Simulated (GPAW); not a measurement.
Two runs on NaF (Villiaumite).

The database entry behind the starting cell differs from later determinations by our own check (0.1 to 0.3 % short, probably kX units), so it need not match the best structure at ambient conditions.

Symmetry: Fm-3m, No. 225, cubic system. Conventional cell: a = 4.620 Å, b = 4.620 Å, c = 4.620 Å, α = 90.00°, β = 90.00°, γ = 90.00°. Na has 6 F at 2.31 Å nearest. Nearest to F lie 6 Na at 2.31 Å. Farther neighbours and most contacts between anions are not listed.

```xyz
2
Lattice="0.0000 2.3100 2.3100 2.3100 0.0000 2.3100 2.3100 2.3100 0.0000" Properties=species:S:1:pos:R:3 pbc="T T T"
Na    0.0000    0.0000    0.0000
F     2.3100    2.3100    2.3100
```

The cell and positions come from the Crystallography Open Database and are kept as given unless a step says otherwise.

The first (GPAW, G0W0 on PBE, PAW, 6×6×6 mesh, 129 bands, screening to 175 eV, Godby-Needs plasmon pole) moved the gap on the mesh from 6.38 eV to 10.54 eV.

Question: What gap does the second give (GPAW, G0W0 on PBE, PAW, 6×6×6 mesh, 129 bands, screening to 175 eV, multipole)?

10.06 eV, that is −0.49 eV from the first. The treatment of frequency matters here.

These stock PAW sets were not made for GW.

In the G0W0 run levels were corrected at 1 k point alone, so a gap called «on the mesh» is the least over those, and an edge elsewhere would be missed.

Wall times in the study that this comes from, which may hold more runs than are used here (GPAW, PBE, NaF, 2 atoms, k-mesh 6×6×6, cutoff 600 eV), all on 4 MPI ranks of Arm Neoverse V1, shared host:

| run | bands | screening cutoff | frequencies | wall time |
| --- | --- | --- | --- | --- |
| states at fixed density | 139 | – | – | 6.5 s |
| G0W0 | 129 | 175 eV | plasmon pole | 57 s |
| G0W0 | 129 | 175 eV | – | 89 s |

Each time is that of one step. Some steps read the files of earlier runs, which need not all be listed here.

[Paths, hosts, dates, memory and timing lines, banners, echoed tables and standing remarks are left out of the program output.]

[Logs are printed without paths, hosts, clocks, repeated set-up lines and the standing remarks that a program may print on its own settings, such as how far it seeks lower states.]

[Runs of the session that timed out or met a known fault of the program may be left out.]

[Hosts, paths, dates, database ids (printed as entryN), source tags and the programs' standing remarks are cut or masked in the printed files.]
